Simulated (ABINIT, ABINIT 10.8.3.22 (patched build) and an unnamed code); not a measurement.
## BaLiF3 (Pm-3m): Bethe-Salpeter spectra with ABINIT

Wanted: excitons and ε₂ of BaLiF3 (Pm-3m), with cost.

Method: LDA and many-body steps on it, plane waves, in ABINIT 10.8.3.22 (patched build) and the unnamed code.

This is a report of a sequence of runs, with most program output left out.

## 1. The structure

Symmetry: Pm-3m, No. 221, cubic system. Conventional cell: a = 3.989 Å, b = 3.989 Å, c = 3.989 Å, α = 90.00°, β = 90.00°, γ = 90.00°. Ba has 12 F at 2.82 Å nearest. Li has 6 F at 1.99 Å nearest. Nearest to F lie 2 Li at 1.99 Å and 4 Ba at 2.82 Å. Farther neighbours and most contacts between anions are not listed.

The cell and positions are those that the Materials Project relaxed with its own functionals (PBE, PBE+U or r2SCAN), kept fixed. Spin-orbit coupling is left out unless a step names it.

## 2. Empty states on the mesh, 2×2×2 mesh, 52 bands

This step: ABINIT 10.8.3.22 (patched build); DFT, LDA, plane waves, norm-conserving pseudopotentials.

The sums over transitions need many empty states on a uniform mesh; this step solves for them.

The input, run.abi:

```
acell 3*1.0 Angstrom
rprim 
  3.988581640000 0.000000000000 0.000000000000
  0.000000000000 3.988581640000 0.000000000000
  0.000000000000 0.000000000000 3.988581640000
ntypat 3
znucl 56 3 9
natom 5
typat 1 2 3 3 3
xred 
  0.000000000000 0.000000000000 0.000000000000
  0.500000000000 0.500000000000 0.500000000000
  0.000000000000 0.500000000000 0.500000000000
  0.500000000000 0.500000000000 0.000000000000
  0.500000000000 0.000000000000 0.500000000000
pp_dirpath "pseudos"
pseudos "Ba.upf, Li.upf, F.upf"
ecut 36
ngkpt 2 2 2
nshiftk 1
shiftk 0 0 0
kptopt 1
chksymbreak 0
iscf -2
irdden 1
istwfk *1
nband 52
nbdbuf 4
tolwfr 1e-09
nstep 60
prtvol 0
indata_prefix "in"
outdata_prefix "out"
tmpdata_prefix "tmp"
```

Command:

```bash
abinit run.abi > log
```

This step gave:

```yaml
gap: 6.550 eV
k_of_the_valence_top: 0, 0, 0
k_of_the_conduction_bottom: 0, 0, 0
least_direct_gap: 6.550 eV
k_points_computed: 4
lowest_point_of_the_top_converged_band_above_the_valence_top: 32.36 eV
```

On this mesh the gap is 6.550 eV.

The density comes from a self-consistent run that is not shown.

## 3. Screening, 2×2×2 mesh, 48 bands, screening to 98 eV

The RPA dielectric matrix is built and inverted for each q.

This step: RPA screening on LDA, plane waves, norm-conserving pseudopotentials.

run.abi, as its differences from that of step 2:

```diff
@@ -23,10 +23,11 @@
 chksymbreak 0
-iscf -2
-irdden 1
 istwfk *1
-nband 52
-nbdbuf 4
-tolwfr 1e-09
-nstep 60
-prtvol 0
+occopt 1
+irdwfk 1
+optdriver 3
+nband 48
+ecuteps 3.6
+inclvkb 2
+awtr 1
+symchi 1
 indata_prefix "in"
```

Command:

```bash
abinit run.abi > log
```

Numbers from this step:

- ε∞ with local fields, on this mesh, along the program's q direction: 2.669
- the same without local fields: 2.859
- plasma frequency: 27.18 eV
- plane waves in the screening matrix: 147

Local fields lower ε∞ by 7 %. On a Γ-centred mesh this coarse the value itself is usually too large, while a short band sum pulls it down.

## 4. Self-energy, 2×2×2 mesh, 48 bands, screening to 98 eV

The self-energy is evaluated for the states that the input lists, and the levels follow from it, in one-shot runs by the linearised quasiparticle equation.

This step: G0W0 on LDA, plane waves, norm-conserving pseudopotentials.

run.abi, as its differences from that of step 3:

```diff
@@ -26,8 +26,15 @@
 irdwfk 1
-optdriver 3
+optdriver 4
 nband 48
+gwcalctyp 0
+ecutsigx 36
+symsigma 1
+nkptgw 1
+kptgw 
+  0.0000000000 0.0000000000 0.0000000000
+bdgw 
+  15 19
 ecuteps 3.6
-inclvkb 2
-awtr 1
-symchi 1
+irdscr 1
+ppmodel 1
 indata_prefix "in"
```

Command:

```bash
abinit run.abi > log
```

This step gave:

| Property | Result |
| --- | --- |
| G0W0 gap on the points computed | 10.15 eV |
| starting gap on the mesh | 6.550 eV |
| k of the valence top | 0, 0, 0 |
| k of the conduction bottom | 0, 0, 0 |
| least direct G0W0 gap on the computed points | 10.15 eV |

The gap on the mesh goes from 6.55 eV to 10.15 eV, a correction of +3.60 eV.

The gap opens by 3.602 eV; the next steps shift the empty bands rigidly by 3.602 eV.

## 5. Excitons

Light makes an electron and a hole together. The Bethe-Salpeter equation adds their screened attraction and their exchange, in a window of bands around the gap.

This step: Bethe-Salpeter equation on LDA with a scissors shift, plane waves, norm-conserving pseudopotentials.

run.abi, as its differences from that of step 4:

```diff
@@ -26,15 +26,17 @@
 irdwfk 1
-optdriver 4
-nband 48
-gwcalctyp 0
-ecutsigx 36
-symsigma 1
-nkptgw 1
-kptgw 
-  0.0000000000 0.0000000000 0.0000000000
-bdgw 
-  15 19
+optdriver 99
+bs_calctype 1
+mbpt_sciss 3.602 eV
+bs_loband 9
+nband 23
+bs_exchange_term 1
+bs_coulomb_term 11
+bs_coupling 0
+bs_algorithm 1
+bs_freq_mesh 0 16 0.1 eV
+zcut 0.15 eV
 ecuteps 3.6
+ecutwfn 18
+inclvkb 2
 irdscr 1
-ppmodel 1
 indata_prefix "in"
```

Command:

```bash
abinit run.abi > log
```

This step gave:

| Property | Result |
| --- | --- |
| direct gap of the transition levels | 10.15 eV |
| transitions in the window | 432 |
| first strong exciton (over a fiftieth of the strongest listed) | 9.190 eV |
| lowest state | 8.410 eV |
| binding of the lowest state below the direct gap | 1.742 eV |
| Coulomb term of one mesh cell | 1.921 eV |

The binding is 0.91 times the screened Coulomb term of one mesh cell (1.92 eV), so it is not shown settled.

The lowest state lies at 8.410 eV, 1.742 eV under the direct gap.

Lines within 3 meV are set at the lowest of them, and the highest group, which the list may cut short, is left out. Exciton lines, with heights relative to the strongest:

```tsv
position (eV)	lines merged	oscillator strength, relative
8.410	3	0.0
8.442	3	0.0
9.190	3	100
9.228	3	0.1
9.582	2	30
9.593	1	15
```

The ε₂ has structure finer than the step of the table below, so its rows give means over 0.5 eV, whole bins alone (the curve runs from 0 to 15.9 eV). Peaks (eV: height): BSE 9.20: 11.6, 10.70: 3.00, 12.50: 3.71, 14.60: 2.37; no electron-hole interaction 11.00: 3.09, 11.70: 5.30, 13.00: 6.08, 14.70: 3.69, 15.40: 2.56; Kohn-Sham, no shift 7.40: 3.08, 8.10: 5.31, 9.40: 6.08, 11.10: 3.68, 11.80: 2.56, 13.00: 2.61.

Mean over the three Cartesian directions of q; broadening 0.15 eV; transition window only. Limits: finite bands, cutoff and mesh; no spin-orbit coupling; coarse k mesh; exciton not shown settled in the k mesh. Table of ε₂ by photon energy; means over each step:

```tsv
photon energy (eV)	BSE	no electron-hole interaction	Kohn-Sham, no shift
0.5	0.00134	6.7e-4	0.00184
1.0	0.00269	0.00134	0.00372
1.5	0.00410	0.00204	0.00580
2.0	0.00572	0.00277	0.00811
2.5	0.00752	0.00357	0.0108
3.0	0.00959	0.00444	0.0141
3.5	0.0121	0.00541	0.0183
4.0	0.0151	0.00654	0.0238
4.5	0.0190	0.00782	0.0314
5.0	0.0241	0.00934	0.0428
5.5	0.0310	0.0112	0.0615
6.0	0.0411	0.0134	0.0969
6.5	0.0565	0.0163	0.187
7.0	0.0824	0.0199	0.712
7.5	0.132	0.0248	2.31
8.0	0.251	0.0318	4.19
8.5	0.711	0.0420	1.85
9.0	5.57	0.0586	3.00
9.5	6.23	0.0890	4.33
10.0	2.12	0.161	1.25
10.5	1.89	0.478	1.37
11.0	1.42	2.15	2.67
11.5	1.63	3.78	1.52
12.0	1.13	2.39	1.55
12.5	2.52	2.49	1.000
13.0	1.51	4.66	2.33
13.5	1.07	1.61	0.799
14.0	0.696	1.07	0.185
14.5	1.68	2.60	0.151
15.0	0.731	1.63	0.114
15.5	0.236	1.74	0.114
```

## 6. Triplet (no exchange term)

run.abi, as its differences from that of step 5:

```diff
@@ -30,4 +30,4 @@
 bs_loband 9
-nband 23
-bs_exchange_term 1
+nband 20
+bs_exchange_term 0
 bs_coulomb_term 11
@@ -35,3 +35,3 @@
 bs_algorithm 1
-bs_freq_mesh 0 16 0.1 eV
+bs_freq_mesh 0 14 0.1 eV
 zcut 0.15 eV
```

Command:

```bash
abinit run.abi > log
```

The lowest triplet lies at 8.401 eV; without spin-orbit coupling triplets are dark, so no spectrum is read.

## 7. Beyond Tamm-Dancoff

run.abi, as its differences from that of step 6:

```diff
@@ -31,5 +31,5 @@
 nband 20
-bs_exchange_term 0
+bs_exchange_term 1
 bs_coulomb_term 11
-bs_coupling 0
+bs_coupling 1
 bs_algorithm 1
```

Command:

```bash
abinit run.abi > log
```

This step gave:

```
direct gap of the transition levels              : 10.15 eV
transitions in the window                        : 216
lowest state                                     : 8.42 eV
binding of the lowest state below the direct gap : 1.732 eV
Coulomb term of one mesh cell                    : 1.921 eV
```

The binding is 0.90 times the screened Coulomb term of one mesh cell (1.92 eV), so it is not shown settled.

The lowest state lies at 8.420 eV, 1.732 eV under the direct gap.

The ε₂ has structure finer than the step of the table below, so its rows give means over 0.5 eV, whole bins alone (the curve runs from 0 to 13.9 eV). Peaks (eV: height): BSE 9.20: 9.44, 9.60: 6.24, 10.70: 2.90, 13.00: 2.86; no electron-hole interaction 11.00: 3.08, 11.70: 5.29, 13.00: 6.02; Kohn-Sham, no shift 7.40: 3.07, 8.10: 5.29, 9.40: 6.02, 11.10: 3.32.

Mean over the three Cartesian directions of q; broadening 0.15 eV; transition window only. Limits: finite bands, cutoff and mesh; no spin-orbit coupling; coarse k mesh; exciton not shown settled in the k mesh. Table of ε₂ by photon energy; means over each step:

```tsv
photon energy (eV)	BSE	no electron-hole interaction	Kohn-Sham, no shift
0.5	0.00104	5.4e-4	0.00158
1.0	0.00212	0.00110	0.00322
1.5	0.00328	0.00168	0.00502
2.0	0.00455	0.00230	0.00704
2.5	0.00600	0.00298	0.00945
3.0	0.00765	0.00372	0.0124
3.5	0.00964	0.00454	0.0162
4.0	0.0121	0.00550	0.0212
4.5	0.0153	0.00660	0.0283
5.0	0.0195	0.00791	0.0391
5.5	0.0252	0.00953	0.0570
6.0	0.0335	0.0115	0.0914
6.5	0.0463	0.0140	0.180
7.0	0.0677	0.0174	0.704
7.5	0.108	0.0219	2.30
8.0	0.204	0.0284	4.18
8.5	0.557	0.0381	1.83
9.0	4.25	0.0539	2.97
9.5	5.90	0.0834	4.23
10.0	2.36	0.154	1.01
10.5	1.70	0.469	0.526
11.0	1.39	2.14	1.99
11.5	0.986	3.77	0.630
12.0	0.507	2.37	0.220
12.5	0.516	2.46	0.124
13.0	1.81	4.59	0.0513
13.5	0.329	1.38	0.0341
```

## 8. RPA with local fields (no direct term)

run.abi, as its differences from that of step 7:

```diff
@@ -30,8 +30,8 @@
 bs_loband 9
-nband 20
+nband 23
 bs_exchange_term 1
-bs_coulomb_term 11
-bs_coupling 1
-bs_algorithm 1
-bs_freq_mesh 0 14 0.1 eV
+bs_coulomb_term 0
+bs_coupling 0
+bs_algorithm 2
+bs_freq_mesh 0 16 0.1 eV
 zcut 0.15 eV
@@ -41,2 +41,4 @@
 irdscr 1
+bs_haydock_niter 300
+bs_haydock_tol -0.02 0
 indata_prefix "in"
```

Command:

```bash
abinit run.abi > log
```

This step gave:

* direct gap of the transition levels: 10.15 eV
* transitions in the window: 432

## 9. Dielectric constant by perturbation theory

This step: unnamed code; DFT, LDA, linear response to an electric field, plane waves, PAW.

ε∞ sets how strongly the crystal screens. Perturbation theory gives it with local fields and without a sum over empty bands.

The input, input.yaml:

```yaml
crystal:
  lattice:
    - [3.98858164, 0.0, 0.0]
    - [0.0, 3.98858164, 0.0]
    - [0.0, 0.0, 3.98858164]
  atoms:
    - { symbol: Ba, position: [0.0, 0.0, 0.0] }
    - { symbol: Li, position: [0.5, 0.5, 0.5] }
    - { symbol: F, position: [0.0, 0.5, 0.5] }
    - { symbol: F, position: [0.5, 0.5, 0.0] }
    - { symbol: F, position: [0.5, 0.0, 0.5] }
kpoints:
  mp_grid: { grid: [6, 6, 6] }
hamiltonian:
  xc: lda
scf:
  occupations: { method: fixed }
dielectric: {}
```

Command:

```bash
dft run input.yaml --threads 1 --pin off --max-ram 1382MiB --backend cpu --events-out ev --progress --plain --runs-dir out
```

Run time: 15 s. Hardware: 1 thread; peak memory 0.45 GiB.

The field response gives a mean ε∞ of 2.66, which the model screening below takes as its input.

## 10. Model screening

This step: ABINIT 10.8.3.22 (patched build); Bethe-Salpeter equation on LDA with a scissors shift, plane waves, norm-conserving pseudopotentials.

run.abi, as its differences from that of step 8:

```diff
@@ -32,3 +32,3 @@
 bs_exchange_term 1
-bs_coulomb_term 0
+bs_coulomb_term 21
 bs_coupling 0
@@ -40,3 +40,4 @@
 inclvkb 2
-irdscr 1
+mdf_epsinf 2.66
+irdden 1
 bs_haydock_niter 300
```

Command:

```bash
abinit run.abi > log
```

This step gave:

| Item | Value |
| --- | --- |
| direct gap of the transition levels | 10.15 eV |
| transitions in the window | 432 |
| Coulomb term of one mesh cell | 1.928 eV |

The ε₂ has structure finer than the step of the table below, so its rows give means over 0.5 eV, whole bins alone (the curve runs from 0 to 15.9 eV). Peaks (eV: height): BSE 9.20: 9.31, 9.60: 7.20, 10.70: 3.28, 12.50: 3.75, 14.70: 2.29; no electron-hole interaction 11.00: 3.09, 11.70: 5.30, 13.00: 6.08, 14.70: 3.69, 15.40: 2.56; Kohn-Sham, no shift 7.40: 3.08, 8.10: 5.31, 9.40: 6.08, 11.10: 3.68, 11.80: 2.56, 13.00: 2.61.

Mean over the three Cartesian directions of q; broadening 0.15 eV; transition window only. Limits: finite bands, cutoff and mesh; no spin-orbit coupling; coarse k mesh; exciton not shown settled in the k mesh. The ε₂ by photon energy; means over each step:

```tsv
photon energy (eV)	BSE	no electron-hole interaction	Kohn-Sham, no shift
0.5	0.00127	6.7e-4	0.00184
1.0	0.00256	0.00134	0.00372
1.5	0.004	0.00204	0.00580
2.0	0.00551	0.00277	0.00811
2.5	0.00720	0.00357	0.0108
3.0	0.00916	0.00444	0.0141
3.5	0.0115	0.00541	0.0183
4.0	0.0144	0.00654	0.0238
4.5	0.0180	0.00782	0.0314
5.0	0.0228	0.00934	0.0428
5.5	0.0292	0.0112	0.0615
6.0	0.0384	0.0134	0.0969
6.5	0.0524	0.0163	0.187
7.0	0.0754	0.0199	0.712
7.5	0.118	0.0248	2.31
8.0	0.217	0.0318	4.19
8.5	0.565	0.0420	1.85
9.0	4.12	0.0586	3.00
9.5	6.67	0.0890	4.33
10.0	2.57	0.161	1.25
10.5	1.88	0.478	1.37
11.0	1.73	2.15	2.67
11.5	1.56	3.78	1.52
12.0	1.03	2.39	1.55
12.5	2.52	2.49	1.000
13.0	1.70	4.66	2.33
13.5	1.23	1.61	0.799
14.0	0.771	1.07	0.185
14.5	1.60	2.60	0.151
15.0	0.943	1.63	0.114
15.5	0.257	1.74	0.114
```

## 11. Empty states on the mesh, 4×4×4 mesh, 34 bands

This step: DFT, LDA, plane waves, norm-conserving pseudopotentials.

run.abi, as its differences from that of step 10:

```diff
@@ -18,28 +18,15 @@
 ecut 36
-ngkpt 2 2 2
+ngkpt 4 4 4
 nshiftk 1
-shiftk 0 0 0
-kptopt 1
+shiftk 0.11 0.21 0.31
+kptopt 3
 chksymbreak 0
+iscf -2
+irdden 1
 istwfk *1
-occopt 1
-irdwfk 1
-optdriver 99
-bs_calctype 1
-mbpt_sciss 3.602 eV
-bs_loband 9
-nband 23
-bs_exchange_term 1
-bs_coulomb_term 21
-bs_coupling 0
-bs_algorithm 2
-bs_freq_mesh 0 16 0.1 eV
-zcut 0.15 eV
-ecuteps 3.6
-ecutwfn 18
-inclvkb 2
-mdf_epsinf 2.66
-irdden 1
-bs_haydock_niter 300
-bs_haydock_tol -0.02 0
+nband 34
+nbdbuf 4
+tolwfr 1e-09
+nstep 60
+prtvol 0
 indata_prefix "in"
```

Command:

```bash
abinit run.abi > log
```

This step gave:

```yaml
gap: 6.698 eV
k_of_the_valence_top: 0.0275, 0.0525, 0.0775
k_of_the_conduction_bottom: 0.0275, 0.0525, 0.0775
least_direct_gap: 6.698 eV
k_points_computed: 64
lowest_point_of_the_top_converged_band_above_the_valence_top: 16.67 eV
```

On this mesh the gap is 6.698 eV.

## 12. Denser, shifted k mesh (4×4×4)

This step: Bethe-Salpeter equation on LDA with a scissors shift, plane waves, norm-conserving pseudopotentials.

run.abi, as its differences from that of step 11:

```diff
@@ -23,10 +23,23 @@
 chksymbreak 0
-iscf -2
+istwfk *1
+occopt 1
+irdwfk 1
+optdriver 99
+bs_calctype 1
+mbpt_sciss 3.602 eV
+bs_loband 9
+nband 23
+bs_exchange_term 1
+bs_coulomb_term 21
+bs_coupling 0
+bs_algorithm 2
+bs_freq_mesh 0 16 0.1 eV
+zcut 0.15 eV
+ecuteps 3
+ecutwfn 18
+inclvkb 2
+mdf_epsinf 2.66
 irdden 1
-istwfk *1
-nband 34
-nbdbuf 4
-tolwfr 1e-09
-nstep 60
-prtvol 0
+bs_haydock_niter 300
+bs_haydock_tol -0.02 0
 indata_prefix "in"
```

Command:

```bash
abinit run.abi > log
```

Numbers from this step:

- direct gap of the transition levels: 10.30 eV
- transitions in the window: 3456
- Coulomb term of one mesh cell: 0.9641 eV

(Part 1 of 2 ends here.)

[Paths, hosts, dates, memory and timing lines, banners, echoed tables and standing remarks are left out of the program output.]

[Logs are printed without paths, hosts, clocks, repeated set-up lines and the standing remarks that a program may print on its own settings, such as how far it seeks lower states.]

[Runs of the session that timed out or met a known fault of the program may be left out.]

[Hosts, paths, dates, database ids (printed as entryN), source tags and the programs' standing remarks are cut or masked in the printed files.]

[G0W0 gaps are taken among the corrected bands and points alone; a level outside them can change the order at an edge.]

[Where the unnamed code stands beside ABINIT at settings called matched, ABINIT's density can come from a denser mesh and the files from another edition; pairs whose starting gaps differed by over 0.03 eV were left out, so agreement reads better than it is.]
